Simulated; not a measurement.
# Bi_O (0) in a 60-atom cell of RbIO3 (R3m), part 2 of 2

Aim: the structure, spin and electronic states of Bi_O in RbIO3 (R3m) with charge 0. The model is a cell of 60 host atoms with 1 O taken out and 1 Bi put in.

Plane-wave PAW DFT, PBEsol; relaxation and single points of a defect supercell.

So far: The starting structure; Relaxing the atoms, PBEsol.

## 2. Relaxing the atoms, PBEsol (continued)

Level of this step: plane-wave PAW DFT, PBEsol; relaxation of all atoms of a defect supercell.

The steps of the relaxation:

```
step  energy less that of the first step (eV)  largest force component (eV/Å)
   1                                   0.0000                         50.8676
   2                                 -11.9403                         11.9520
   3                                 -15.4073                          5.1505
   4                                 -16.9772                          1.3362
   5                                 -17.5006                          0.8118
   6                                 -17.7153                          0.3729
   7                                 -17.7869                          0.2637
   8                                 -17.8203                          0.1687
   9                                 -17.8338                          0.0615
  10                                 -17.8389                          0.0655
  11                                 -17.8400                          0.1394
  12                                 -17.8436                          0.0336
  13                                 -17.8441                          0.0265
  14                                 -17.8449                          0.0230
  15                                 -17.8454                          0.0178
```

The atoms that moved most (Å, from the sites as typed, ahead of the random displacement, the mean shift of all atoms taken out):

```
atom      dx      dy      dz  length
 Rb5  -0.082   0.393   0.702   0.809
Bi23   0.157   0.662   0.345   0.763
 O52  -0.071   0.303  -0.408   0.514
 O43  -0.005   0.288  -0.376   0.474
 I11  -0.017  -0.409   0.151   0.436
 O14   0.031  -0.366   0.135   0.391
Rb32   0.358  -0.049   0.042   0.364
 O58  -0.057   0.191  -0.279   0.343
```

The largest force component ends at 0.0178 eV/Å, within the tolerance of 0.02 eV/Å. The energy fell by 17.85 eV, counted from the randomly displaced start.

Neighbours of Bi23 at the end:

```
atom  distance (Å)
 I11         2.775
 I40         2.836
 O59         2.887
 O46         2.989
 Rb5         3.169
 O30         3.189
 O17         3.210
Rb32         3.454
```

## 3. Single point on the relaxed structure

The relaxed structure is kept and the sampling changed to a 2×2×2 shifted mesh. This run also reports how far each state near the gap is spread, and the spin density at the nuclei.

The sampling is now a 2×2×2 shifted mesh.

q0_M1.point/input.yaml

```yaml
crystal:
  checkpoint: "../q0_M1.relax.run"
  host: checkpoint
basis:
  ecutwfc: 420
  xc_grid: 2
hamiltonian:
  xc: pbesol
kpoints:
  mp_grid: { grid: [2, 2, 2], shift: [0.5, 0.5, 0.5] }
magnetization:
  spin_polarized: true
  initial_magnetization: 1
  spin_locking: { lock_magnetization: hard }
scf:
  occupations: { method: fermi_dirac, width: 0.01 }
  max_iter: 100
output:
  forces: true
  eigenvalues: true
  charged_corrections:
    epsilon: [4.11, 4.11, 3.51]
    static_epsilon: [9.15, 9.15, 7.48]
    defect_position: [0.51961, 0.371922, 0.387882]
  eigenstates: { localisation: true }
  populations: true
  efg: {}
  band_densities: [{ bands: [v1, v1] }, { bands: [c1, c1] }]
  write_density: true
  write_potential: true
  volumetric_format: npy
checkpoint:
  read: "../q0_M1.relax.run"
  write: "../q0_M1.point.run"
  compress: false
  write_wavefunctions: false
  write_every: 100000
```

Launch:

```console
dft run input.yaml --threads 4 --pin off --max-ram 7536MiB --backend cpu --events-out ev --progress --plain --runs-dir out
```

Numbers of over 12 decimals in the logs are rounded to 6 here.

The log of the run:

```text
[...]
crystal.checkpoint: the structure is that of <dir>, a `relax` run, at its step 15: its result, under pbesol at a charge of 0 e; 60 atoms read, 0 with a starting moment; crystal.structure_sha256 for this input is
Rb, I, Bi: output.efg is read without spin–orbit coupling, which moves field gradients at and beside such atoms by some per cent and up to a factor of two; PAW files take it under magnetization.noncollinear and magnetization.spin_orbit
[...]
Crystal: 60 atoms, lattice volume = 1080.247 Å³
Basis set: ecut = 420 eV, 21113 PW (Γ), exchange–correlation on 144×144×180 points (8 copies of the dense FFT grid, shifted against one another)
Bands: 329, of which v1, the nominal top of the filled ones, is band 269 counted from 1 (268 counted from 0)
Symmetry: 1 space group operations
[...]
k-points: 4 of 8 (time reversal used)
[...]
Stability of the state it starts from, as read at its close in the collinear treatment: not read negative (Ritz values of 1 − χ₀K, real part plus size of imaginary part, from 1.0 to 1.1, by its mixing steps under no symmetry); [...]
Starting moments: Σ|m| = 1 μB on 60 of 60 sites; this step starts from the density that it was given
[...]
iter 1 solved again at ethr=9.63e-6 eV; its pass at ethr=3.10e-3 eV (dr2=5.17e-2 eV) is discarded
[...]
SCF iter   9: F=-159627.200116 eV  HF=-159627.200116 eV  |F-HF|=2.26e-8  |Δ(HF+E_count)|=   9.80e-8  Δρ=1.02e-6 (↑1.01e-6 ↓1.02e-6)  dr2=4.50e-8  dr2_m=1.86e-10  M=1.000 μB ∫|m|=1.109 μB  ethr=1.86e-11  ⟨swp⟩=17.1  Hψ=21580  notcnv=0
SCF 1 converged in 9 iterations: F = -159627.200116 eV  dr2 = 4.50e-8
[...]
SCF converged after 9 iterations
[...]
Magnetization: 1.0000 μB (269.0000 up, 268.0000 down)
Absolute magnetization: 1.1177 μB (∫|ρ↑−ρ↓|, with the PAW one-centre terms)
[...]
Per-site moments (μB) at R_I (Å): [(0.000260667, 1.224664), (0.000172853, 1.224175), (-2.057338870893315e-5, 1.202662), [... 57 left out ...]
Free energy (F): -159627.200116 eV
[...]
Internal energy: -159627.200116 eV  (E = F + TS)
E sigma→0 (E₀):  -159627.200116 eV
Entropy (-TS):   -0.000000 eV (-0.000 meV/atom)
Fermi energy:    7.785267 (↑ 8.113492, ↓ 7.785266) eV
[...]
--- Forces (eV/Å), atoms counted from 1 ---
  atom   1  Rb    -0.00139163     0.00016825    -0.00072446
  atom   2  Rb     0.00148960    -0.00196323     0.00430673
  [... 1 atom left out ...]
  atom   4  Rb    -0.00292066     0.00305095    -0.00063032
  [... 6 atoms left out ...]
  atom  11  I      0.01128310     0.26464170    -0.07946547
  [... 2 atoms left out ...]
  atom  14  O     -0.02258560    -0.01996355     0.02277662
  [... 2 atoms left out ...]
  atom  17  O     -0.01641820    -0.01208445     0.02280079
  [... 5 atoms left out ...]
  atom  23  Bi     0.08080048     0.04375009     0.17008227
  [... 5 atoms left out ...]
  atom  29  O     -0.00098388    -0.02709597     0.00162684
  atom  30  O     -0.00022651    -0.00802768     0.00809048
  [... 9 atoms left out ...]
  atom  40  I     -0.03186388     0.22861288    -0.17022751
  [... 5 atoms left out ...]
  atom  46  O      0.03801856    -0.02186997     0.00209053
  [... 14 atoms left out ...]
  max |Σ_I F_I| component: 6.80e-5 eV/Å
--- PAW observables at the nuclei: V_zz in 10²¹ V/m², potentials from the cell's mean, atoms counted from 1 ---
  atom   1  Rb V_zz =    +1.308476   η = 0.8468   by run symmetry: allowed
            electrostatic potential = -5307.980552 V   contact ρ = 361341.717867 e/Å³   contact ρ_s (e/Å³): all electrons +0.002284, valence +0.002319
  [... 4 lines on atoms farther from the defect left out ...]
  atom   4  Rb V_zz =    -1.361190   η = 0.7740   by run symmetry: allowed
[...]
atom  11  I  V_zz =   -60.387284   η = 0.6785   by run symmetry: allowed
[...]
atom  14  O  V_zz =   +16.346917   η = 0.2157   by run symmetry: allowed
[...]
atom  17  O  V_zz =   +13.414937   η = 0.0778   by run symmetry: allowed
[...]
atom  23  Bi V_zz =   -87.143884   η = 0.1390   by run symmetry: allowed
[...]
atom  29  O  V_zz =   +16.252501   η = 0.2247   by run symmetry: allowed
[...]
atom  30  O  V_zz =   +13.394663   η = 0.0534   by run symmetry: allowed
[...]
atom  40  I  V_zz =   +34.001825   η = 0.3681   by run symmetry: allowed
[...]
atom  46  O  V_zz =   +13.419960   η = 0.0581   by run symmetry: allowed
[...]
--- Band table (eV; the first three rows and the last of 8) ---
[...]
[... further k-points left out ...]
--- Löwdin populations: 60 sites ---
  site symbol       q [e]    m [muB]
     0     Rb      8.2160     0.0005
     1     Rb      8.2271    -0.0001
  [... 1 atom left out ...]
     3     Rb      8.2261     0.0105
  [... 6 atoms left out ...]
    10      I     15.1103    -0.0021
  [... 2 atoms left out ...]
    13      O      6.8981     0.0161
  [... 2 atoms left out ...]
    16      O      6.8875     0.0160
  [... 5 atoms left out ...]
    22     Bi     15.0653     0.7878
  [... 5 atoms left out ...]
    28      O      6.8985     0.0135
    29      O      6.8901     0.0181
  [... 9 atoms left out ...]
    39      I     14.9088    -0.0081
  [... 5 atoms left out ...]
    45      O      6.8798     0.0190
  [... 14 atoms left out ...]
  spilling = 0.009585 (of n_electrons = 537.000000)
--- Band densities, each state counted as filled ---
  window                                       electrons  max residual (eV)  cut levels
  bands: [v1, v1]                    1.000000 + 1.000000             2.2e-4           0
  bands: [c1, c1]                    1.000000 + 1.000000             1.9e-4           0
```

Run time: 5.3 min. Hardware: 4 threads of Arm Neoverse V1, shared host; peak memory 6.7 GiB; 20 min of CPU time.

Under PBEsol at a 2×2×2 shifted mesh the largest force component on this structure is 0.57 eV/Å, so it isn't at rest in these settings.

From eigenstates.tsv, first k-point; energies on the run's zero. The participation number counts the atoms that a state is spread over, of 60; bands count from 0.

```
spin  band  energy (eV)  occupation  participation  largest share on  share
down   262        5.538        1.00           27.2               O24   0.11
down   263        5.578        1.00           21.4               O24   0.11
down   264        5.657        1.00           34.7               O20   0.05
down   265        5.870        1.00           21.6               O24   0.11
down   266        6.709        1.00           10.8               I11   0.19
down   267        7.317        1.00            5.0              Bi23   0.42
down   268        7.956        0.00            4.2              Bi23   0.48
down   269        8.847        0.00           37.3               I11   0.06
down   270        9.068        0.00           38.2               I40   0.06
down   271        9.304        0.00           38.8               I37   0.05
down   272        9.446        0.00           36.0               I40   0.05
  up   263        5.575        1.00           20.9               O24   0.12
  up   264        5.648        1.00           34.3               O20   0.06
  up   265        5.861        1.00           21.5               O24   0.11
  up   266        6.654        1.00           10.9               I11   0.18
  up   267        7.153        1.00            4.6              Bi23   0.45
  up   268        7.254        1.00            3.5              Bi23   0.52
  up   269        8.808        0.00           36.5               I11   0.07
  up   270        9.034        0.00           36.9               I40   0.07
  up   271        9.277        0.00           39.9               I37   0.05
  up   272        9.430        0.00           35.8               I37   0.05
  up   273        9.743        0.00           40.2               I41   0.05
```

Under PBEsol at the first k-point of a 2×2×2 shifted mesh, the highest filled state is spin down, spread over 5 of 60 atoms, and the lowest empty one, 0.64 eV above it, is spin down, spread over 4 of 60 atoms.

Valence electrons by atom (Löwdin), nearest atoms first, with the excess over far atoms of the same element, which can also hold differences between inequivalent host sites (the log counts sites from 0):

```
atom  distance from the centre (Å)  electrons  excess
Bi23                          0.77     15.065       -
 I11                          2.27     15.110   0.481
 I40                          2.99     14.909   0.279
 O29                          3.03      6.899  -0.008
 O14                          3.14      6.898  -0.009
 O17                          3.19      6.887  -0.019
 O30                          3.31      6.890  -0.017
 Rb1                          3.33      8.216  -0.009
```

The largest moments in the atoms' spheres: Bi23 0.27, O59 0.02, O46 0.02, O30 0.02, O17 0.01, O14 0.01 μB.

Isotropic hyperfine couplings from the contact spin densities (Fermi contact term with core polarisation, no dipolar part), the largest:

```
atom  isotope  distance from the centre (Å)  contact spin density (e/Å³)  A (MHz)
Bi23    209Bi                          0.77                        -7.09   -767.6
Rb32     85Rb                          3.54                        0.776     49.8
 I40     127I                          2.99                        0.339     45.3
 I11     127I                          2.27                        0.241     32.2
 Rb4     85Rb                          3.37                        0.497     31.9
 O46      17O                          3.43                        0.349    -31.4
 O59      17O                          3.50                        0.319    -28.7
  I7     127I                          4.97                        0.163     21.7
 O17      17O                          3.19                        0.216    -19.4
 I12     127I                          4.68                        0.139     18.6
```

Spin density in the bc plane at fractional x = 0.520, through the centre, with atoms of I and O and Bi within 0.45 Å of it.

Ten even steps from '_' (-0.015 e/Å³) to '@' (0.079 e/Å³), each cell a mean:
```
........................................................
....................::..................................
..................::::::................................
....................::::................................
........................................................
........................................................
__................::::::................................
..................::--::................................
..................::**==::..............................
........................................................
..................::----::::........::::--::............
----::............--++####++--::....::::::............::
..::........::::..::::--%%@@**--::......................
..........::::----::::::::%%##==::......................
............::------::::::++++--::......................
............::::------::..::::::....::==::..............
................::::::::............::------::..........
........................................................
........................................................
..................::==--................................
....................--::................................
....................::::................................
........................................................
........................................................
```
Columns run along b (10.1 Å), rows up along c (12.6 Å). Atoms in or near the plane, at fractional coordinates: I at (0.17, 0.08), I at (0.53, 0.22), I at (0.83, 0.41), O at (0.05, 0.22), Bi at (0.38, 0.43), O at (0.70, 0.05), O at (0.03, 0.01), O at (0.38, 0.15), O at (0.72, 0.32), I at (0.14, 0.60), I at (0.50, 0.75), I at (0.83, 0.91), O at (0.99, 0.75), O at (0.37, 0.89) and more.

Electrostatic potential energy in the bc plane at fractional x = 0.520, through the centre, with atoms of I and O and Bi within 0.45 Å of it. With pseudopotentials it is smooth inside the atoms' cores, unlike the true potential.

Values in eV, 13 rows by 16 columns, each cell a mean:
```
 -6  -3   9   7   8   1   6  12  12  12  11  -1 -10  -6  -2   8
 11  12  12  12  10 -22 -31   4  10  11  -4 -15 -10   1 -11   4
 -3  12  11  11  12   8 -10  -8  -6   3  -6 -26  -3   1   0 -13
-24   3   8  11   9  -9 -14  -4   0  -9   8  11  12  12  10 -13
 -3  -9  -5  -2   7 -20 -23   1  -2   3   9  11  12  12  12  10
-16 -10  -1 -11   4   8   9  11  11  11 -16 -23   5  11  11  -5
-26  -2   2   3   1 -20 -21  -2  10  12   4 -15 -11  -4   4  -8
 11  12  11  10   5 -25 -39 -26   5  11  11  -1  -9   7  -9   4
 11  12  11  11  10   6  -2  -2   5  10  -1 -31 -18  -7  -7   5
-18  -7  11  12  12  10   1 -10  -5  -4   7  -4   0  10  10   7
-11 -22  -1   7  10 -11 -19 -11   0 -10   2  11  12  12  12  11
  5 -12   0  -7   1  -4 -18   2   2   2  -4   0  11  12  12  11
-29 -19  -7  -9  -3   9  12  12  12  12 -11 -32  -1   9  11   1
```
Columns run along b (10.1 Å; values clipped at the 3rd and 97th percentile), rows up along c (12.6 Å). Atoms in or near the plane, at fractional coordinates: I at (0.17, 0.08), I at (0.53, 0.22), I at (0.83, 0.41), O at (0.05, 0.22), Bi at (0.38, 0.43), O at (0.70, 0.05), O at (0.03, 0.01), O at (0.38, 0.15), O at (0.72, 0.32), I at (0.14, 0.60), I at (0.50, 0.75), I at (0.83, 0.91), O at (0.99, 0.75), O at (0.37, 0.89) and more.

Valence density in the bc plane at fractional x = 0.520, through the centre, with atoms of I and O and Bi within 0.45 Å of it. It is the smooth field of the valence electrons, not physical close to the nuclei.

Ten steps, logarithmic in the rise over the least value, from '_' (0 e/Å³) to '@' (13 e/Å³), each cell a mean:
```
**##**==::::::::::::::..____________::--====++==--::::--
::----::..__..::==****++::..______....::--**%%@@##==::..
______________..==##%%##++::..__..--======++%%@@%%++--..
..______________::++****++--::....==##%%##++++****==--::
++--..__________..::--==++**++--::--**####**--::----++++
%%**--..________..::--==##@@@@##--::::====--::....--**%%
##**==::..____::==++++++**@@@@%%==::........______::==##
========--::..::++##%%##++++++++--::..______________..--
::==**%%##==::::--**####==--::::::::::....____________..
--==##@@@@##==::..::----::..____..--++**==::______..::--
##**++####**==--::........______..==##%%##++::....::==##
%%##++--------------==--::..______::++####++--::..::==##
****==::....::::==**####++--..______::--==++**++==::::==
::::....____..::--**%%%%##++::..____..::--**@@@@%%++::..
______________..::==******==::......--====++%%@@@@**--..
__________________..::------::....::++####**==++++==--..
::::..______________..::------::..::==##%%##==--::::::::
**##++--..________....::==**##++--::::--++++--......::==
##%%##++::..__..::------==%%@@@@**--::........______..==
==****++--::....--**##**++**%%%%**==::..______________::
::--==++**++--::--**%%%%**========--::::..______________
::--==%%@@@@**--::--++**==--....::==++**++::..______..::
****++**@@@@##==::....::....____..==##%%##++::____..::==
%%%%**====++==--::..______________::++####++--::....::++
```
Columns run along b (10.1 Å), rows up along c (12.6 Å). Atoms in or near the plane, at fractional coordinates: I at (0.17, 0.08), I at (0.53, 0.22), I at (0.83, 0.41), O at (0.05, 0.22), Bi at (0.38, 0.43), O at (0.70, 0.05), O at (0.03, 0.01), O at (0.38, 0.15), O at (0.72, 0.32), I at (0.14, 0.60), I at (0.50, 0.75), I at (0.83, 0.91), O at (0.99, 0.75), O at (0.37, 0.89) and more.

From the caveats of place-levels on the PBEsol run of this state at a 2×2×2 shifted mesh, each cut to its opening words:

- charge 0 (1 μB): its sublattices stand up to 0.0248 Å off the host's, which by the two runs' forces adds about +0.04 eV to its energy against the host's, and moves the band [...]
- charge 0 (1 μB): its displacements don't fall off away from the defect: farther atoms stand 0.075 Å off the host's places

## 4. What came out

| Property | Result |
| --- | --- |
| charge | 0 |
| total moment | 1.00 μB, locked in the input |
| energy gained in the first finished relaxation of this state as set up | 17.85 eV, from the randomly displaced start |
| largest displacement from the ideal sites | 0.81 Å |
| neighbours of Bi23 | I 2.77, I 2.84, O 2.89, O 2.99, Rb 3.17, O 3.19, O 3.21 Å |
| move of Bi23 off its site | 0.76 Å |
| highest filled state at the first k-point | spin down, spread over 5 of 60 atoms |
| lowest empty state at the first k-point | 0.64 eV above it, spin down, spread over 4 of 60 atoms |

What this shows: At charge 0 the cell relaxes by 17.85 eV from its start (a figure that depends in part on that start) in its first finished relaxation; after the last one (PBEsol) atoms stand up to 0.81 Å from the ideal sites; at the first k-point the highest filled state is spread over 5 of 60 atoms and the lowest empty one lies 0.64 eV above it. place-levels (PBEsol) holds charge 0 at 1 μB, and puts (0/−1) at 1.86 eV above the valence top, with a gap of 2.45 eV. The energy fell by 17.845 eV from the randomly displaced start; against the sites as typed, Rb5 ends farthest off, by 0.81 Å, once the mean shift is taken out. Bi23 ends 0.77 Å from where it was put, so the defect's name tells the start alone. Limits: PBEsol makes the gap too small and tends to spread out bound carriers; spin–orbit coupling, which can matter with heavy atoms, is left out; force components of up to 0.57 eV/Å remain in a run at the final settings.

[Logs are printed without paths, hosts, clocks, repeated set-up lines and the standing remarks that a program may print on its own settings, such as how far it seeks lower states.]

[Hosts, paths, dates, database ids (printed as entryN), source tags and the programs' standing remarks are cut or masked in the printed files.]

[A defect's name tells the site on which it was built; relaxed atoms can leave that site.]

[For some hosts the program warned that the k-mesh of the response run may be too coarse for force constants and the static dielectric constant; such warnings are not shown here.]
